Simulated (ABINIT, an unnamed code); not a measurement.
# Quasiparticle gap of SiC (F-43m) in ABINIT, part 2 of 3

Aim: the G0W0 gap of SiC (F-43m) on PBE, step by step.

ABINIT 10.8.3.22 (patched build); PBE and many-body steps on it, plane waves. Known limits of the many-body steps: not at the basis limit.

So far. Step 2 (Ground state): The gap is indirect, with the least direct gap 3.19 eV higher.

**3. Bands along the symmetry lines**

Level of this step: DFT, PBE, plane waves, norm-conserving pseudopotentials (ABINIT).

Levels along a band path, at the cheap level, show where the edges lie and whether the meshes to come will hold them.

run.abi reads:

```
acell 3*1.0 Angstrom
rprim 
  -0.000000000000 2.179000000000 2.179000000000
  2.179000000000 -0.000000000000 2.179000000000
  2.179000000000 2.179000000000 -0.000000000000
ntypat 2
znucl 14 6
natom 2
typat 1 2
xred 
  0.000000000000 0.000000000000 0.000000000000
  0.250000000000 0.250000000000 0.250000000000
pp_dirpath "pseudos"
pseudos "Si.upf, C.upf"
ecut 37
iscf -2
irdden 1
kptopt 0
nkpt 50
kpt 
  0.00000000 0.00000000 0.00000000
  -0.06250000 -0.06250000 0.00000000
  -0.12500000 -0.12500000 0.00000000
  -0.18750000 -0.18750000 0.00000000
  -0.25000000 -0.25000000 0.00000000
  -0.31250000 -0.31250000 0.00000000
  -0.37500000 -0.37500000 0.00000000
  -0.43750000 -0.43750000 0.00000000
  -0.50000000 -0.50000000 0.00000000
  -0.48437500 -0.48437500 0.03125000
  -0.46875000 -0.46875000 0.06250000
  -0.45312500 -0.45312500 0.09375000
  -0.43750000 -0.43750000 0.12500000
  -0.42187500 -0.42187500 0.15625000
  -0.40625000 -0.40625000 0.18750000
  -0.39062500 -0.39062500 0.21875000
  -0.37500000 -0.37500000 0.25000000
  -0.37500000 0.00000000 0.37500000
  -0.32812500 0.00000000 0.32812500
  -0.28125000 0.00000000 0.28125000
  -0.23437500 0.00000000 0.23437500
  -0.18750000 0.00000000 0.18750000
  -0.14062500 0.00000000 0.14062500
  -0.09375000 0.00000000 0.09375000
  -0.04687500 0.00000000 0.04687500
  0.00000000 0.00000000 0.00000000
  0.00000000 0.00000000 0.06250000
  0.00000000 0.00000000 0.12500000
  0.00000000 0.00000000 0.18750000
  0.00000000 0.00000000 0.25000000
  0.00000000 0.00000000 0.31250000
  0.00000000 0.00000000 0.37500000
  0.00000000 0.00000000 0.43750000
  0.00000000 0.00000000 0.50000000
  -0.06250000 -0.03125000 0.46875000
  -0.12500000 -0.06250000 0.43750000
  -0.18750000 -0.09375000 0.40625000
  -0.25000000 -0.12500000 0.37500000
  -0.31250000 -0.15625000 0.34375000
  -0.37500000 -0.18750000 0.31250000
  -0.43750000 -0.21875000 0.28125000
  -0.50000000 -0.25000000 0.25000000
  -0.50000000 -0.28125000 0.21875000
  -0.50000000 -0.31250000 0.18750000
  -0.50000000 -0.34375000 0.15625000
  -0.50000000 -0.37500000 0.12500000
  -0.50000000 -0.40625000 0.09375000
  -0.50000000 -0.43750000 0.06250000
  -0.50000000 -0.46875000 0.03125000
  -0.50000000 -0.50000000 0.00000000
istwfk *1
nband 11
nbdbuf 2
tolwfr 1e-08
nstep 40
prtwf 0
prtvol 0
indata_prefix "in"
outdata_prefix "out"
tmpdata_prefix "tmp"
```

The run is started by

```console
> abinit run.abi > log
```

Numbers of over 12 decimals in the logs are rounded to 6 here.

The program printed:

```text
.Version 10.8.3.22 of ABINIT. v10.8.2 released Aug 2026.

 Symmetries : space group F-4 3 m (#216); Bravais cF (face-center cubic)
[... echo of the input left out ...]
== DATASET  1 ==================================================================
-   mpi_nproc: 1, omp_nthreads: -1 (-1 if OMP is not activated)

--- !DatasetInfo
iteration_state: {dtset: 1, }
dimensions: {natom: 2, nkpt: 50, mband: 11, nsppol: 1, nspinor: 1, nspden: 1, mpw: 1524, }
cutoff_energies: {ecut:  37.0, pawecutdg:  -1.0, }
electrons: {nelect:   8.00000000E+00, charge:   0.00000000E+00, occopt:   1.00000000E+00, tsmear:   1.00000000E-02, }

 Real(R)+Recip(G) space primitive vectors, cartesian coordinates (Bohr,Bohr^-1):
 R(1)=  0.0000000  4.1177132  4.1177132  G(1)= -0.1214266  0.1214266  0.1214266
 R(2)=  4.1177132  0.0000000  4.1177132  G(2)=  0.1214266 -0.1214266  0.1214266
 R(3)=  4.1177132  4.1177132  0.0000000  G(3)=  0.1214266  0.1214266 -0.1214266
 Unit cell volume ucvol=  1.3963629E+02 bohr^3
 Angles (23,13,12)=  6.00000000E+01  6.00000000E+01  6.00000000E+01 degrees

 getcut: wavevector=  0.0000  0.0000  0.0000  ngfft=  32  32  32
         ecut(hartree)=     37.000   => boxcut(ratio)=   2.00684

--- Pseudopotential description ------------------------------------------------
- Si Generated using ONCVPSP code by D. R. Hamann
- 14.00000   4.00000  171031                  znucl, zion, pspdat
12 -101130 2 -1 1510                          pspcod,pspxc,lmax,lloc,mmax
     nproj     2     2     2
  pspatm : epsatm=    9.34321561
         --- l  ekb(1:nproj) -->
             0    5.168965    0.829883
             1    2.571282    0.578307
             2   -2.427311   -0.488097
 pspatm: atomic psp has been read  and splines computed

- C Generated using ONCVPSP code by D. R. Hamann
-  6.00000   4.00000  171031                  znucl, zion, pspdat
12 -101130 1 -1 1248                          pspcod,pspxc,lmax,lloc,mmax
     nproj     2     2     0
  pspatm : epsatm=    4.31346680
         --- l  ekb(1:nproj) -->
[...]
pspatm: atomic psp has been read  and splines computed

--------------------------------------------------------------------------------

================================================================================
 prteigrs : about to open file out_EIG
 Non-SCF case, kpt    1 (  0.00000  0.00000  0.00000), residuals and eigenvalues=
  7.31E-09  4.96E-09  5.11E-09  9.57E-09  4.44E-09  2.28E-09  5.11E-09  7.08E-09
[...]
-3.1511E-01  2.5118E-01  2.5118E-01  2.5118E-01  4.7989E-01  5.1987E-01
  5.1987E-01  5.1987E-01  7.8510E-01  7.8510E-01  8.5604E-01
 Non-SCF case, kpt    2 ( -0.06250 -0.06250  0.00000), residuals and eigenvalues=
  9.46E-10  3.51E-09  2.94E-09  7.57E-09  2.73E-09  5.13E-09  2.12E-09  7.33E-09
[...]
-3.1136E-01  2.3949E-01  2.4389E-01  2.4389E-01  4.8954E-01  5.1068E-01
[...]
1.01E-09  2.75E-09  3.28E-09  3.77E-09  2.35E-09  4.84E-09  1.51E-09  8.94E-09
[...]
-3.0018E-01  2.1014E-01  2.2553E-01  2.2553E-01  4.7852E-01  5.1628E-01
  5.5867E-01  5.5867E-01  6.7428E-01  8.0189E-01  9.1296E-01
[...]
Non-SCF case, kpt   49 ( -0.50000 -0.46875  0.03125), residuals and eigenvalues=
[...]
-1.3046E-01 -3.4798E-02  1.3098E-01  1.3132E-01  3.0612E-01  4.1484E-01
  7.5986E-01  7.6594E-01  7.9086E-01  9.7615E-01  1.0605E+00
 Non-SCF case, kpt   50 ( -0.50000 -0.50000  0.00000), residuals and eigenvalues=
[...]
-1.3075E-01 -3.5551E-02  1.3389E-01  1.3389E-01  3.0121E-01  4.1043E-01
  7.6569E-01  7.6569E-01  7.9395E-01  9.8755E-01  1.0706E+00

--- !ResultsGS
iteration_state: {dtset: 1, }
comment   : Summary of ground state results
lattice_vectors:
- [ -0.0000000,   4.1177132,   4.1177132, ]
- [  4.1177132,  -0.0000000,   4.1177132, ]
- [  4.1177132,   4.1177132,  -0.0000000, ]
lattice_lengths: [   5.82333,    5.82333,    5.82333, ]
lattice_angles: [ 60.000,  60.000,  60.000, ] # degrees, (23, 13, 12)
lattice_volume:   1.3963629E+02
convergence: {deltae:  0.000E+00, res2:  0.000E+00, residm:  9.981E-09, diffor:  0.000E+00, }
etotal    :  -1.02697872E+01
entropy   :   0.00000000E+00
fermie    :   2.51183540E-01
cartesian_stress_tensor: null
pressure_GPa: null
xred      :
- [  0.0000E+00,   0.0000E+00,   0.0000E+00, Si]
- [  2.5000E-01,   2.5000E-01,   2.5000E-01,  C]
cartesian_forces: null
force_length_stats: {min: null, max: null, mean: null, }

 Integrated electronic density in atomic spheres:
 ------------------------------------------------
 Atom  Sphere_radius  Integrated_density
[...]
================================================================================

 ----iterations are completed or convergence reached----

 Mean square residual over all n,k,spin=   47.481E-10; max=  99.808E-10
 reduced coordinates (array xred) for    2 atoms
[...]
cartesian coordinates (angstrom) at end:
    1      0.000000     0.000000     0.000000
    2      1.089500     1.089500     1.089500
 length scales=  1.889726125908  1.889726125908  1.889726125908 bohr
              =  1.000000000000  1.000000000000  1.000000000000 angstroms
 prteigrs : about to open file out_EIG
 Eigenvalues (hartree) for nkpt=  50  k points:
 kpt#   1, nband= 11, wtk=  1.00000, kpt=  0.0000  0.0000  0.0000 (reduced coord)
[...]
kpt#   2, nband= 11, wtk=  1.00000, kpt= -0.0625 -0.0625  0.0000 (reduced coord)
[...]
kpt#   3, nband= 11, wtk=  1.00000, kpt= -0.1250 -0.1250  0.0000 (reduced coord)
[...]
kpt#  49, nband= 11, wtk=  1.00000, kpt= -0.5000 -0.4687  0.0313 (reduced coord)
  -0.13046   -0.03480    0.13098    0.13132    0.30612    0.41484    0.75986    0.76594
   0.79086    0.97615    1.06049
 kpt#  50, nband= 11, wtk=  1.00000, kpt= -0.5000 -0.5000  0.0000 (reduced coord)
  -0.13075   -0.03555    0.13389    0.13389    0.30121    0.41043    0.76569    0.76569
   0.79395    0.98755    1.07056

== END DATASET(S) ==============================================================
================================================================================

 -outvars: echo values of variables after computation  --------
            nband          11
             nkpt          50
          spgroup         216
 [... the other variables as echoed above ...]

 Calculation completed.
```

This step gave:

```
gap                        : 1.361 eV
k of the valence top       : 0, 0, 0
k of the conduction bottom : -0.5, -0.5, 0
least direct gap           : 4.553 eV
```

The gap is 1.361 eV, as in the run before at this level.

The electronic bands at the labelled points (eV, zero at the top of the highest filled band; v1 is the highest filled band, c1 the lowest empty one):

| point | v4 | v3 | v2 | v1 | c1 | c2 | c3 | c4 |
| --- | --- | --- | --- | --- | --- | --- | --- | --- |
| Γ | -15.41 | 0.00 | 0.00 | 0.00 | 6.22 | 7.31 | 7.31 | 7.31 |
| halfway | -13.81 | -3.35 | -1.94 | -1.94 | 4.06 | 6.35 | 10.58 | 10.58 |
| X | -10.39 | -7.80 | -3.19 | -3.19 | 1.36 | 4.33 | 14.00 | 14.00 |
| halfway | -10.34 | -7.64 | -4.23 | -3.04 | 2.10 | 5.31 | 13.33 | 13.54 |
| U | -10.39 | -7.28 | -5.55 | -2.60 | 3.11 | 7.78 | 11.84 | 12.45 |
| jump to K | -10.39 | -7.28 | -5.55 | -2.60 | 3.11 | 7.78 | 11.84 | 12.45 |
| halfway | -13.64 | -4.48 | -2.93 | -0.54 | 6.77 | 7.84 | 8.25 | 9.05 |
| Γ | -15.41 | 0.00 | 0.00 | 0.00 | 6.22 | 7.31 | 7.31 | 7.31 |
| halfway | -14.21 | -4.30 | -0.61 | -0.61 | 5.99 | 7.91 | 7.91 | 9.35 |
| L | -11.84 | -8.54 | -1.05 | -1.05 | 5.43 | 7.23 | 7.23 | 10.05 |
| halfway | -11.20 | -7.83 | -3.71 | -2.26 | 5.25 | 7.28 | 10.15 | 11.00 |
| W | -10.16 | -7.03 | -4.99 | -4.69 | 5.21 | 9.44 | 9.45 | 9.79 |
| halfway | -10.28 | -7.49 | -4.07 | -4.05 | 3.06 | 6.02 | 11.94 | 13.32 |
| X | -10.39 | -7.80 | -3.19 | -3.19 | 1.36 | 4.33 | 14.00 | 14.00 |

The electronic bands as a text plot (rows in eV, shown from -8.0 to 7.4 only):

```
    7.0 |+++++           +      ++++++++        +++++++
    6.4 |++++ ++                     +++++++
    5.8 |       ++      +     ++            +++++ ++++       +
    5.1 |    +    +    +    ++                   +    ++++++  +
    4.5 |          ++++                                     +  ++
    3.8 |     ++           +
    3.2 |       ++        +                                  +
    2.6 |               ++                                    +
    1.9 |         +   ++                                       +
    1.3 |          +++                                          +
    0.6 |
    0.0 |**                      **********
   -0.6 |  **                   *  ***  *  *****
   -1.3 |  ***              ****         **     *****
   -1.9 |    ***           *     ****               **
   -2.6 |       ***      **                *         **
   -3.2 |     **   ******       ***                    *       **
   -3.8 |                     **                      * *    **
   -4.5 |       **     **       *           *          * ****
   -5.1 |                *  **                          ****
   -5.8 |         *       **  **             **
   -6.4 |                   **
   -7.0 |          **     **                   *        *****
   -7.7 |            *****                            **     ****
         Γ           X  U|K            Γ         L        W     X
```

**4. Empty states on the mesh, 6×6×6 mesh, 26 bands**

The sums over transitions need many empty states on a uniform mesh; this step solves for them.

run.abi reads:

```
acell 3*1.0 Angstrom
rprim 
  -0.000000000000 2.179000000000 2.179000000000
  2.179000000000 -0.000000000000 2.179000000000
  2.179000000000 2.179000000000 -0.000000000000
ntypat 2
znucl 14 6
natom 2
typat 1 2
xred 
  0.000000000000 0.000000000000 0.000000000000
  0.250000000000 0.250000000000 0.250000000000
pp_dirpath "pseudos"
pseudos "Si.upf, C.upf"
ecut 37
ngkpt 6 6 6
nshiftk 1
shiftk 0 0 0
kptopt 1
chksymbreak 0
iscf -2
irdden 1
istwfk *1
nband 26
nbdbuf 4
tolwfr 1e-09
nstep 60
prtvol 0
indata_prefix "in"
outdata_prefix "out"
tmpdata_prefix "tmp"
```

The run is started by

```console
> abinit run.abi > log
```

The program printed:

```text
.Version 10.8.3.22 of ABINIT. v10.8.2 released Aug 2026.

 Symmetries : space group F-4 3 m (#216); Bravais cF (face-center cubic)
[... echo of the input left out ...]
== DATASET  1 ==================================================================
-   mpi_nproc: 1, omp_nthreads: -1 (-1 if OMP is not activated)

--- !DatasetInfo
iteration_state: {dtset: 1, }
dimensions: {natom: 2, nkpt: 16, mband: 26, nsppol: 1, nspinor: 1, nspden: 1, mpw: 1524, }
cutoff_energies: {ecut:  37.0, pawecutdg:  -1.0, }
electrons: {nelect:   8.00000000E+00, charge:   0.00000000E+00, occopt:   1.00000000E+00, tsmear:   1.00000000E-02, }

 Real(R)+Recip(G) space primitive vectors, cartesian coordinates (Bohr,Bohr^-1):
 R(1)=  0.0000000  4.1177132  4.1177132  G(1)= -0.1214266  0.1214266  0.1214266
 R(2)=  4.1177132  0.0000000  4.1177132  G(2)=  0.1214266 -0.1214266  0.1214266
 R(3)=  4.1177132  4.1177132  0.0000000  G(3)=  0.1214266  0.1214266 -0.1214266
 Unit cell volume ucvol=  1.3963629E+02 bohr^3
 Angles (23,13,12)=  6.00000000E+01  6.00000000E+01  6.00000000E+01 degrees

 getcut: wavevector=  0.0000  0.0000  0.0000  ngfft=  32  32  32
         ecut(hartree)=     37.000   => boxcut(ratio)=   2.00684

--- Pseudopotential description ------------------------------------------------
- Si Generated using ONCVPSP code by D. R. Hamann
- 14.00000   4.00000  171031                  znucl, zion, pspdat
12 -101130 2 -1 1510                          pspcod,pspxc,lmax,lloc,mmax
     nproj     2     2     2
  pspatm : epsatm=    9.34321561
         --- l  ekb(1:nproj) -->
             0    5.168965    0.829883
             1    2.571282    0.578307
             2   -2.427311   -0.488097
 pspatm: atomic psp has been read  and splines computed

- C Generated using ONCVPSP code by D. R. Hamann
-  6.00000   4.00000  171031                  znucl, zion, pspdat
12 -101130 1 -1 1248                          pspcod,pspxc,lmax,lloc,mmax
     nproj     2     2     0
  pspatm : epsatm=    4.31346680
         --- l  ekb(1:nproj) -->
[...]
pspatm: atomic psp has been read  and splines computed

--------------------------------------------------------------------------------

================================================================================
 prteigrs : about to open file out_EIG
 Non-SCF case, kpt    1 (  0.00000  0.00000  0.00000), residuals and eigenvalues=
  3.97E-11  7.03E-11  1.72E-10  2.08E-10  5.31E-11  5.63E-11  2.49E-10  2.86E-10
  1.49E-10  1.56E-10  8.98E-10  1.72E-10  2.54E-10  3.34E-10  1.59E-10  2.05E-10
  3.34E-10  8.58E-10  3.33E-10  2.74E-10  5.58E-10  8.49E-10  2.29E-10  7.33E-10
  9.43E-10  8.68E-10
 -3.1511E-01  2.5118E-01  2.5118E-01  2.5118E-01  4.7989E-01  5.1987E-01
  5.1987E-01  5.1987E-01  7.8510E-01  7.8510E-01  8.5604E-01  8.8634E-01
  8.8634E-01  8.8634E-01  1.1155E+00  1.4861E+00  1.4861E+00  1.4861E+00
  1.7795E+00  1.7795E+00  1.7795E+00  1.8267E+00  1.8267E+00  2.0075E+00
  2.0075E+00  2.0075E+00
 prteigrs : prtvol=0 or 1, do not print more k-points.

--- !ResultsGS
iteration_state: {dtset: 1, }
comment   : Summary of ground state results
lattice_vectors:
- [ -0.0000000,   4.1177132,   4.1177132, ]
- [  4.1177132,  -0.0000000,   4.1177132, ]
- [  4.1177132,   4.1177132,  -0.0000000, ]
lattice_lengths: [   5.82333,    5.82333,    5.82333, ]
lattice_angles: [ 60.000,  60.000,  60.000, ] # degrees, (23, 13, 12)
lattice_volume:   1.3963629E+02
convergence: {deltae:  0.000E+00, res2:  0.000E+00, residm:  9.815E-10, diffor:  0.000E+00, }
etotal    :  -1.02697872E+01
entropy   :   0.00000000E+00
fermie    :   2.51183540E-01
cartesian_stress_tensor: null
pressure_GPa: null
xred      :
- [  0.0000E+00,   0.0000E+00,   0.0000E+00, Si]
- [  2.5000E-01,   2.5000E-01,   2.5000E-01,  C]
cartesian_forces: null
force_length_stats: {min: null, max: null, mean: null, }

 Integrated electronic density in atomic spheres:
 ------------------------------------------------
 Atom  Sphere_radius  Integrated_density
[...]
================================================================================

 ----iterations are completed or convergence reached----

 Mean square residual over all n,k,spin=   37.322E-11; max=  98.146E-11
 reduced coordinates (array xred) for    2 atoms
       0.000000000000      0.000000000000      0.000000000000
       0.250000000000      0.250000000000      0.250000000000

 cartesian coordinates (angstrom) at end:
    1      0.000000     0.000000     0.000000
    2      1.089500     1.089500     1.089500
 length scales=  1.889726125908  1.889726125908  1.889726125908 bohr
              =  1.000000000000  1.000000000000  1.000000000000 angstroms
 prteigrs : about to open file out_EIG
 Eigenvalues (hartree) for nkpt=  16  k points:
 kpt#   1, nband= 26, wtk=  0.00463, kpt=  0.0000  0.0000  0.0000 (reduced coord)
  -0.31511    0.25118    0.25118    0.25118    0.47989    0.51987    0.51987    0.51987
   0.78510    0.78510    0.85604    0.88634    0.88634    0.88634    1.11545    1.48606
   1.48606    1.48606    1.77947    1.77947    1.77947    1.82670    1.82670    2.00745
   2.00745    2.00745
 prteigrs : prtvol=0 or 1, do not print more k-points.

== END DATASET(S) ==============================================================
================================================================================

 -outvars: echo values of variables after computation  --------
            nband          26
             nkpt          16
          spgroup         216
 [... the other variables as echoed above ...]

 Calculation completed.
```

Numbers from this step:

```
gap                                                           : 1.361 eV
k of the valence top                                          : 0, 0, 0
k of the conduction bottom                                    : 0.5, 0.5, 0
least direct gap                                              : 4.553 eV
k points computed                                             : 16
lowest point of the top converged band, above the valence top : 36.93 eV
```

On this mesh the gap is 1.361 eV.

(Part 2 of 3 ends here.)

[Paths, hosts, dates, memory and timing lines, banners, echoed tables and standing remarks are left out of the program output.]

[Logs are printed without paths, hosts, clocks, repeated set-up lines and the standing remarks that a program may print on its own settings, such as how far it seeks lower states.]

[Runs of the session that timed out or met a known fault of the program may be left out.]

[Hosts, paths, dates, database ids (printed as entryN), source tags and the programs' standing remarks are cut or masked in the printed files.]

[G0W0 gaps are taken among the corrected bands and points alone; a level outside them can change the order at an edge.]

[Where the unnamed code stands beside ABINIT at settings called matched, ABINIT's density can come from a denser mesh and the files from another edition; pairs whose starting gaps differed by over 0.03 eV were left out, so agreement reads better than it is.]
